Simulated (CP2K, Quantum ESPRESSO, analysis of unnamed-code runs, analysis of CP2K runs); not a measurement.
# Al_N in AlN (F-43m): levels and formation energies (CP2K)

Question: at which Fermi levels does Al_N in AlN (F-43m) change its charge? Model: a cell of 64 host atoms with 1 N taken out and 1 Al put in.

Method: CP2K Gaussian and plane waves DFT, PBEsol, SR-DZVP basis, GTH potentials; charged supercells in a uniform background, point-charge correction with alignment at far sites; the defect is named by its starting site, which the atom put in leaves on relaxing, at some charges or all; energies and band edges count from a defect-free reference that was run again at each level, in CP2K 2026.2.

The structure was built from a prototype and need not be the compound's stable phase.

**1. Set-up**

The cell holds 64 atoms: 33 Al and 31 N. Its edges and angles: a = 8.760 Å, b = 8.760 Å, c = 8.760 Å, α = 90.0°, β = 90.0°, γ = 90.0°. It derives from AlN (space group F-43m). Nearest the centre at fractional (0.375, 0.375, 0.375): Al8 at 0.00 Å, Al57 at 1.90 Å, Al19 at 1.90 Å, Al34 at 1.90 Å, Al12 at 1.90 Å, N38 at 3.11 Å, N6 at 3.11 Å, N5 at 3.11 Å.

The host's dielectric constants go in as inputs: 4.61 for the electrons alone, 8.37 with the ions, from a response run on this crystal (DFPT, PBEsol, Quantum ESPRESSO) at that run's own cell.

The cell's shortest repeat is 8.8 Å.

The lattice is that of the generated start and is not relaxed at this level, so the cell is under some stress. The defect cells started from host positions that belonged to a slightly different cell and were relaxed from there (far atoms can keep part of that offset, which is not corrected); the defect-free reference was therefore run again, with its atoms relaxed in this cell from the symmetric sites after random displacements of about 0.02 Å, and all energies, band edges, site potentials and the largest displacements by state count from it. The distances above are those of the first positions.

**2. Band edges**

Levels are counted from the valence top, which comes from the defect-free supercell, zone centre alone; the energy of the host comes from the defect-free supercell at the defects' own k-points, so that the host's part of the sampling error cancels.

The reference run again (same program, basis, grids and k-point as the defect cells; input and log not shown here) gives a total energy of -10526.648 eV, 0.130 eV below the mismatched cell, a highest filled level at 5.712 eV and a lowest empty one at 8.847 eV on its own zero.

The gap at this level is 3.14 eV.

Test of the sampling: at the zone centre alone the host's energy lies 16 meV an atom above its value on a dense mesh of the primitive cell, both taken in plane waves, close enough for the relaxations, while formation energies at this sampling may be off by a tenth of an eV or more.

**3. Relaxing each charge state**

Each state starts from the atoms near the defect displaced at random, so that no symmetry of the ideal site is imposed. An odd electron count needs spin polarisation, and the total moment is held fixed to keep the state apart from its neighbours in spin. Charge +2 is shown in full.

File defect.inp:

```
&GLOBAL
  PROJECT defect
  RUN_TYPE GEO_OPT
  PRINT_LEVEL LOW
&END GLOBAL
&FORCE_EVAL
  METHOD QS
  &DFT
    BASIS_SET_FILE_NAME BASIS_MOLOPT
    POTENTIAL_FILE_NAME GTH_POTENTIALS
    CHARGE 2
    &MGRID
      CUTOFF 500
      REL_CUTOFF 45
      NGRIDS 5
    &END MGRID
    &QS
      METHOD GPW
      EPS_DEFAULT 1.0E-10
      EXTRAPOLATION USE_PREV_P
    &END QS
    &SCF
      SCF_GUESS ATOMIC
      EPS_SCF 1.0E-5
      MAX_SCF 150
      ADDED_MOS 16
      CHOLESKY OFF
      EPS_EIGVAL 1.0E-7
      &DIAGONALIZATION ON
        ALGORITHM STANDARD
      &END DIAGONALIZATION
      &MIXING ON
        METHOD BROYDEN_MIXING
        ALPHA 0.4
        BETA 1.5
        NBUFFER 8
      &END MIXING
      &SMEAR ON
        METHOD FERMI_DIRAC
        ELECTRONIC_TEMPERATURE [K] 116.045
      &END SMEAR
    &END SCF
    &XC
      &XC_FUNCTIONAL
        &GGA_X_PBE_SOL
        &END GGA_X_PBE_SOL
        &GGA_C_PBE_SOL
        &END GGA_C_PBE_SOL
      &END XC_FUNCTIONAL
    &END XC
    &PRINT
      &KPOINTS ON
      &END KPOINTS
      &MULLIKEN ON
        &EACH
          QS_SCF 0
          GEO_OPT 0
          CELL_OPT 0
          MD 0
        &END EACH
        ADD_LAST NUMERIC
      &END MULLIKEN
      &MO ON
        ENERGIES T
        OCCUPATION_NUMBERS T
        &EACH
          QS_SCF 0
          GEO_OPT 0
          CELL_OPT 0
          MD 0
        &END EACH
        ADD_LAST NUMERIC
      &END MO
      &E_DENSITY_CUBE ON
        STRIDE 2 2 2
        &EACH
          QS_SCF 0
          GEO_OPT 0
          CELL_OPT 0
          MD 0
        &END EACH
        ADD_LAST NUMERIC
      &END E_DENSITY_CUBE
      &V_HARTREE_CUBE ON
        STRIDE 2 2 2
        &EACH
          QS_SCF 0
          GEO_OPT 0
          CELL_OPT 0
          MD 0
        &END EACH
        ADD_LAST NUMERIC
      &END V_HARTREE_CUBE
    &END PRINT
  &END DFT
  &SUBSYS
    &CELL
      A 8.7600000000 0.0000000000 0.0000000000
      B 0.0000000000 8.7600000000 0.0000000000
      C 0.0000000000 0.0000000000 8.7600000000
      PERIODIC XYZ
    &END CELL
    &COORD
      Al  -0.0123153281 -0.0122445625 -0.0125035000
      Al  -0.0430591650 2.1453063169 2.1890894894
      Al  2.1885483512 -0.0626506718 2.1830538583
      Al  2.2200995482 2.2144079435 0.0050761360
      N   1.0844654851 1.0365741761 3.2766866537
      N   1.0592202174 3.2415419474 1.0790394981
      N   3.2815814185 1.1140311329 1.1272338233
      Al  3.2855540835 3.3217903026 3.2508576806
      Al  -0.0125063281 -0.0123435625 4.3815105000
      Al  -0.0127853281 2.1847054375 6.5791465000
      Al  2.1845906719 -0.0130225625 6.5786785000
      Al  2.2059758188 2.2291596401 4.3760855504
      N   1.0861776719 1.0863324375 7.6776725000
      N   1.1100305022 3.2923710804 5.4374901281
      N   3.3137405728 1.1209473903 5.4992519892
      N   3.2593028468 3.2698906143 7.6360337976
      Al  -0.0122123281 4.3813414375 -0.0132485000
      Al  -0.0130783281 6.5792684375 2.1845415000
      Al  2.1957934243 4.4250099281 2.2062777629
      Al  2.1844736719 6.5789924375 -0.0131015000
      N   1.1314250538 5.4807906375 3.3034699375
      N   1.0861436719 7.6776334375 1.0858715000
      N   3.2361231378 5.4641499511 1.0892237326
      N   3.2654878302 7.6590735825 3.2402316050
      Al  -0.0078796129 4.3832577648 4.4315159201
      Al  -0.0123853281 6.5788884375 6.5790435000
      Al  2.1534279066 4.3431126769 6.5865091793
      Al  2.1588420574 6.5362361299 4.3792708655
      N   1.0864186719 5.4803764375 7.6776085000
      N   1.0858686719 7.6777734375 5.4803065000
      N   3.2685152876 5.4986260145 5.4366426203
      N   3.2834746719 7.6777274375 7.6778615000
      Al  4.3819116719 -0.0128575625 -0.0126755000
      Al  4.3367455187 2.1762649736 2.1630431456
      Al  6.5785196719 -0.0124405625 2.1845195000
      Al  6.5789826719 2.1850284375 -0.0125595000
      N   5.5194122847 1.0583839123 3.2973018383
      N   5.5215861547 3.2982060466 1.1097108207
      N   7.6777546719 1.0862394375 1.0861255000
      N   7.6400367882 3.2617569526 3.3085847946
      Al  4.3579166362 0.0264743384 4.3617658242
      Al  4.3343809869 2.1787479420 6.5651864239
      Al  6.5791316719 -0.0130265625 6.5787045000
      Al  6.6235790154 2.1853835508 4.3603350440
      N   5.4809646719 1.0858324375 7.6779755000
      N   5.4665281081 3.2766604855 5.4330726499
      N   7.6779036719 1.0860354375 5.4808035000
      N   7.6778296719 3.2836024375 7.6776135000
      Al  4.3777628047 4.3621205579 0.0331775413
      Al  4.3913329329 6.5697058621 2.1364171521
      Al  6.5390265211 4.3521398734 2.1903595994
      Al  6.5787566719 6.5784664375 -0.0123865000
      N   5.4629570633 5.4810758128 3.2367073084
      N   5.4804036719 7.6776634375 1.0863625000
      N   7.6780306719 5.4802794375 1.0858085000
      N   7.6771616719 7.6782604375 3.2835565000
      Al  4.3536022672 4.4207656815 4.3947046916
      Al  4.3816096719 6.5787164375 6.5792175000
      Al  6.5791576719 4.3817964375 6.5788595000
      Al  6.5786416719 6.5794574375 4.3820865000
      N   5.4806356719 5.4805164375 7.6777745000
      N   5.4801556719 7.6778764375 5.4807855000
      N   7.6775666719 5.4810924375 5.4806125000
      N   7.6778066719 7.6777634375 7.6780905000
    &END COORD
    &KIND Al
      BASIS_SET DZVP-MOLOPT-SR-GTH-q3
      POTENTIAL GTH-PBE-q3
    &END KIND
    &KIND N
      BASIS_SET DZVP-MOLOPT-SR-GTH-q5
      POTENTIAL GTH-PBE-q5
    &END KIND
    &PRINT
      &ATOMIC_COORDINATES ON
      &END ATOMIC_COORDINATES
      &CELL ON
      &END CELL
    &END PRINT
  &END SUBSYS
  &PRINT
    &FORCES ON
    &END FORCES
  &END PRINT
&END FORCE_EVAL
&MOTION
  &GEO_OPT
    OPTIMIZER BFGS
    MAX_ITER 80
    MAX_FORCE [eV*angstrom^-1] 0.04
    RMS_FORCE [eV*angstrom^-1] 0.04
    MAX_DR 5.0E-2
    RMS_DR 3.0E-2
  &END GEO_OPT
  &PRINT
    &TRAJECTORY ON
    &END TRAJECTORY
    &CELL ON
    &END CELL
    &FORCES ON
    &END FORCES
    &RESTART OFF
    &END RESTART
    &RESTART_HISTORY OFF
    &END RESTART_HISTORY
  &END PRINT
&END MOTION
```

Launch:

```
$ OMP_NUM_THREADS=1 cp2k.psmp -i defect.inp -o defect.out
```

Numbers of over 12 decimals in the logs are rounded to 6 here.

The program printed:

```text
CP2K| version string:                                       CP2K version 2026.2
 CP2K| Input file name                                                defect.inp

[...]
GLOBAL| Basis set file name                                        BASIS_MOLOPT
 GLOBAL| Potential file name                                      GTH_POTENTIALS
[...]
GLOBAL| Project name                                                     defect
 GLOBAL| Run type                                                        GEO_OPT
[...]
GLOBAL| Total number of message passing processes                             1
 GLOBAL| Number of threads for this process                                    1
[...]
CELL| Volume [angstrom^3]:                                           672.221376
 CELL| Vector a [angstrom]:       8.760     0.000     0.000   |a| =     8.760000
 CELL| Vector b [angstrom]:       0.000     8.760     0.000   |b| =     8.760000
 CELL| Vector c [angstrom]:       0.000     0.000     8.760   |c| =     8.760000
 CELL| Angle (b,c), alpha [degree]:                                    90.000000
 CELL| Angle (a,c), beta  [degree]:                                    90.000000
 CELL| Angle (a,b), gamma [degree]:                                    90.000000
 CELL| Numerically orthorhombic:                                             YES
 CELL| Periodicity                                                           XYZ

[...]
TOTAL NUMBERS AND MAXIMUM NUMBERS

  Total number of            - Atomic kinds:                                   2
                             - Atoms:                                         64
[...]
Exchange-correlation energy:                               -106.825141
  Electronic entropic energy:                                  -1.352e-11
  Fermi energy:                                                 0.303971

  Total energy:                                              -379.187880
  Total energy (extrapolated to T->0):                       -379.187880

 MO| EIGENVALUES AND OCCUPATION NUMBERS
 MO|
 MO|  Index      Eigenvalue [a.u.]        Eigenvalue [eV]             Occupation
 [... lower levels ...]
 MO|    117               0.195305               5.314525               2.000000
 MO|    118               0.195580               5.322015               2.000000
 MO|    119               0.197214               5.366462               2.000000
[...]
MO|    141               0.443545              12.069485               0.000000
 MO|    142               0.445243              12.115680               0.000000
 MO| Sum:                                                             252.000000
 MO| E(Fermi):            0.303971 a.u.          8.271466 eV

 The electron density is written in Cube    file format to the file:

 defect-ELECTRON_DENSITY-1_10.cube

 !-----------------------------------------------------------------------------!
                     Mulliken Population Analysis

 #  Atom  Element  Kind  Atomic population                           Net charge
       1     Al       1          2.257250                              0.742750
       2     Al       1          2.224280                              0.775720
       3     Al       1          2.205636                              0.794364
[...]
63     N        2          5.682454                             -0.682454
      64     N        2          5.675375                             -0.675375
 # Total charge                            252.000000                  2.000000

 !-----------------------------------------------------------------------------!

 ENERGY| Total FORCE_EVAL ( QS ) energy [hartree]           -379.187880
```

The job ended after 27 min (1 thread of Arm Neoverse V2, shared host; peak memory 1.4 GiB).

The trajectory file begins after the first move, so step 0 below is not the start; the moves count from the displaced start. The last entry is the final structure solved once more.

The steps of the relaxation:

```csv
step,energy less that of the first step (eV)
0,0.0000
1,-1.4062
2,-1.7353
3,-1.7841
4,-1.8124
5,-1.8836
6,-1.9156
7,-1.9437
8,-1.9465
9,-1.9478
10,-1.9478
```

The atoms that moved most (Å):

```csv
atom,dx,dy,dz,length
Al34,0.265,-0.425,-0.187,0.535
Al12,-0.222,-0.426,0.211,0.524
Al19,-0.211,0.366,-0.207,0.471
Al57,0.203,0.334,0.171,0.427
N7,-0.025,-0.131,-0.133,0.189
N21,-0.130,0.105,0.014,0.168
N23,0.073,0.117,-0.080,0.160
N31,-0.016,0.073,0.118,0.140
```

Neighbours of Al8 at the end:

```csv
atom,distance (Å)
Al34,2.344
Al19,2.358
Al12,2.385
Al57,2.386
N38,2.966
N6,2.980
N46,3.076
N14,3.098
```

Energies on the run's own zero. States near gap, by row:

```csv
spin,k,band,energy (eV),filled by count
both,0,122,5.393,1
both,0,123,5.705,1
both,0,124,5.708,1
both,0,125,5.709,1
both,0,126,8.055,1
both,0,127,8.488,0
both,0,128,8.571,0
both,0,129,8.587,0
both,0,130,9.072,0
```

The states that were run, at the zone centre alone, on 1 thread of Arm Neoverse V2, shared host:

```csv
charge,moment (μB),outcome,structures computed,largest displacement of a host atom from its site (Å),lowest empty less highest filled level (eV),time
+1,1,not converged,-,-,-,44 min
−1,1,not converged,-,-,-,61 min
+2,0,converged,11,0.54,0.43,27 min
−2,0,converged,41,0.36,0.94,83 min
0,0,converged,40,0.46,0.15,88 min
```

Against the host's sites the lattice moves most at charge +2 (0.54 Å); the smallest move among the states is 0.36 Å.

At charge −2 and 0 the atom put in ends up to 1.63 Å from where it was put, so the defect's name tells the start alone.

**4. Corrections and levels**

A charged cell interacts with its images and the background. The point-charge term, screened by the static dielectric constant, takes that out, and the potential far from the defect is aligned with the host's. Chemical potentials: Al (fcc) and N (N2 molecule), run alike.

By state, in eV; the first energy still holds the atoms taken out or put in:

```csv
charge,moment (μB),"energy over the host, electrons at the valence top",point-charge term,potential shift at far sites,its spread,correction
−2,0,230.125,1.114,0.298,0.142,0.518
0,0,224.079,0.000,-,-,0.000
+2,0,219.844,1.114,-0.174,0.133,0.767
```

Potentials at atomic sites for charge −2, some of the atoms; distances and the model charge refer to the site on which the defect was built:

```csv
atom,distance from that site (Å),potential less the host's (eV),point-charge model (eV)
Al12,2.141,-0.272,0.539
N14,3.095,-0.192,0.095
N23,3.169,-0.880,0.073
Al4,3.605,0.216,-0.014
Al25,3.716,0.088,-0.033
N40,4.360,-0.085,-0.038
Al59,4.789,0.076,-0.191
Al18,4.898,0.082,-0.199
N54,5.330,-0.192,-0.211
N55,5.410,-0.195,-0.216
N56,6.124,-0.005,-0.229
```

Over the charge states the far sites scatter by a standard deviation of up to 0.14 eV about the model, a measure of how poorly the alignment is known.

Limit set by the element alone; other compounds of these elements are not counted. Chemical potentials from the elements' reference states: Al 0.00 eV, N -2.95 eV. Formation energy by charge state (Al-rich; gap 3.14 eV):

```csv
charge,at valence top (eV),at conduction bottom (eV),correction included (eV)
+2,4.27,10.54,0.77
0,7.74,7.74,0.00
−2,14.31,8.03,0.52
```

Fermi level (eV), lowest formation energy (eV) and a bar from the least value:
```
     0.00       4.27 
     0.28       4.84 #####
     0.57       5.41 ##########
     0.85       5.98 ###############
     1.14       6.55 ####################
     1.42       7.12 #########################
     1.71       7.70 ##############################
     2.00       7.74 ##############################
     2.28       7.74 ##############################
     2.57       7.74 ##############################
     2.85       7.74 ##############################
     3.14       7.74 ##############################
```

Limit set by the element alone; other compounds of these elements are not counted. Chemical potentials from the elements' reference states: N 0.00 eV, Al -2.95 eV. Formation energies (N-rich), with the Fermi level at the valence top and at the conduction bottom (gap 3.14 eV):

```csv
charge,at valence top (eV),at conduction bottom (eV),correction included (eV)
+2,10.18,16.45,0.77
0,13.65,13.65,0.00
−2,20.21,13.94,0.52
```

Fermi level (eV), lowest formation energy (eV) and a bar from the least value:
```
     0.00      10.18 
     0.28      10.75 #####
     0.57      11.32 ##########
     0.85      11.89 ###############
     1.14      12.46 ####################
     1.42      13.03 #########################
     1.71      13.60 ##############################
     2.00      13.65 ##############################
     2.28      13.65 ##############################
     2.57      13.65 ##############################
     2.85      13.65 ##############################
     3.14      13.65 ##############################
```

So at this level: (+2/0) at 1.73 eV (2.12 without the correction) and (0/−2) at 3.28 eV (3.02 without the correction), in a gap of 3.14 eV. (0/−2) lies outside the gap, so the charge beyond is not the lowest at any Fermi level in the gap, within the error of the correction. Charge −1 and +1 was not obtained, so a level that spans it is only the mean of those that it hides. At the zone centre alone a defect band is sampled at one point, which in cells of this size can move these levels by tenths of an eV or more.

The charge transition levels (eV, zero at the valence-band top of the host):

```csv
,conduction bottom,valence top
Al_N,3.14,0.00
```

```csv
,level,energy (eV)
Al_N,(+2/0),1.73
Al_N,(0/−2),3.28
```

**5. Summary of results**

| Quantity | Value |
| --- | --- |
| gap of the host (CP2K, PBEsol) | 3.14 eV |
| level (plus 2/0), CP2K, PBEsol, SR-DZVP, Γ | 1.73 eV above the valence top |
| level (0/minus 2), CP2K, PBEsol, SR-DZVP, Γ | 3.28 eV above the valence top, near a band edge before or after the correction |

At the level trusted most (CP2K, PBEsol, SR-DZVP, Γ) the charge changes at 1.73 eV (+2/0) above the valence top, in a gap of 3.14 eV. Charge −1 and +1 was not obtained at that level, so a level that spans it is only the mean of the two that it hides, and no sign that this charge is unstable. Of the charges placed (−2, 0 and +2), the lowest changes at 1.73 eV (+2/0) above the valence top, in a gap of 3.14 eV. (0/−2) reaches a band edge before or after the correction; the carrier may then sit in a band, where the point-charge correction doesn't apply and the value depends on how these k-points fill the band, which is not corrected here. Runs with CP2K Gaussian and plane waves DFT, HSE06, UZH-DZVP basis, GTH potentials, ADMM dz (one or more hit the time limit) were made too; they are left aside, since no levels on a mended reference were formed for them. Not obtained: charge +1 with moment 1 μB (not converged) and charge −1 with moment 1 μB (not converged). Only the charges −2, 0 and +2 were placed; others may be stable too. Limits: sampling at the zone centre alone can move energies of charged and open-shell states by tenths of an eV or more in cells of this size; the images are only 8.8 Å apart; PBEsol makes the gap too small and tends to spread out bound carriers; where a gas molecule sets a chemical potential or the host's formation energy, its binding is uncorrected.

[Logs are printed without paths, hosts, clocks, repeated set-up lines and the standing remarks that a program may print on its own settings, such as how far it seeks lower states.]

[Hosts, paths, dates, database ids (printed as entryN), source tags and the programs' standing remarks are cut or masked in the printed files.]

[For some hosts the program warned that the k-mesh of the response run may be too coarse for force constants and the static dielectric constant; such warnings are not shown here.]

[Charge tables in the logs are Mulliken or Hirshfeld populations, whose sizes and signs can differ; where basis functions stand at a vacancy, SIESTA counts their charge against the missing atom's valence.]

[In relaxation paths of CP2K, step 0 can be the structure after the first move, since the trajectory file begins there, and the last row can be the final structure solved once more.]

[This study's Quantum ESPRESSO runs used version 7.5.]
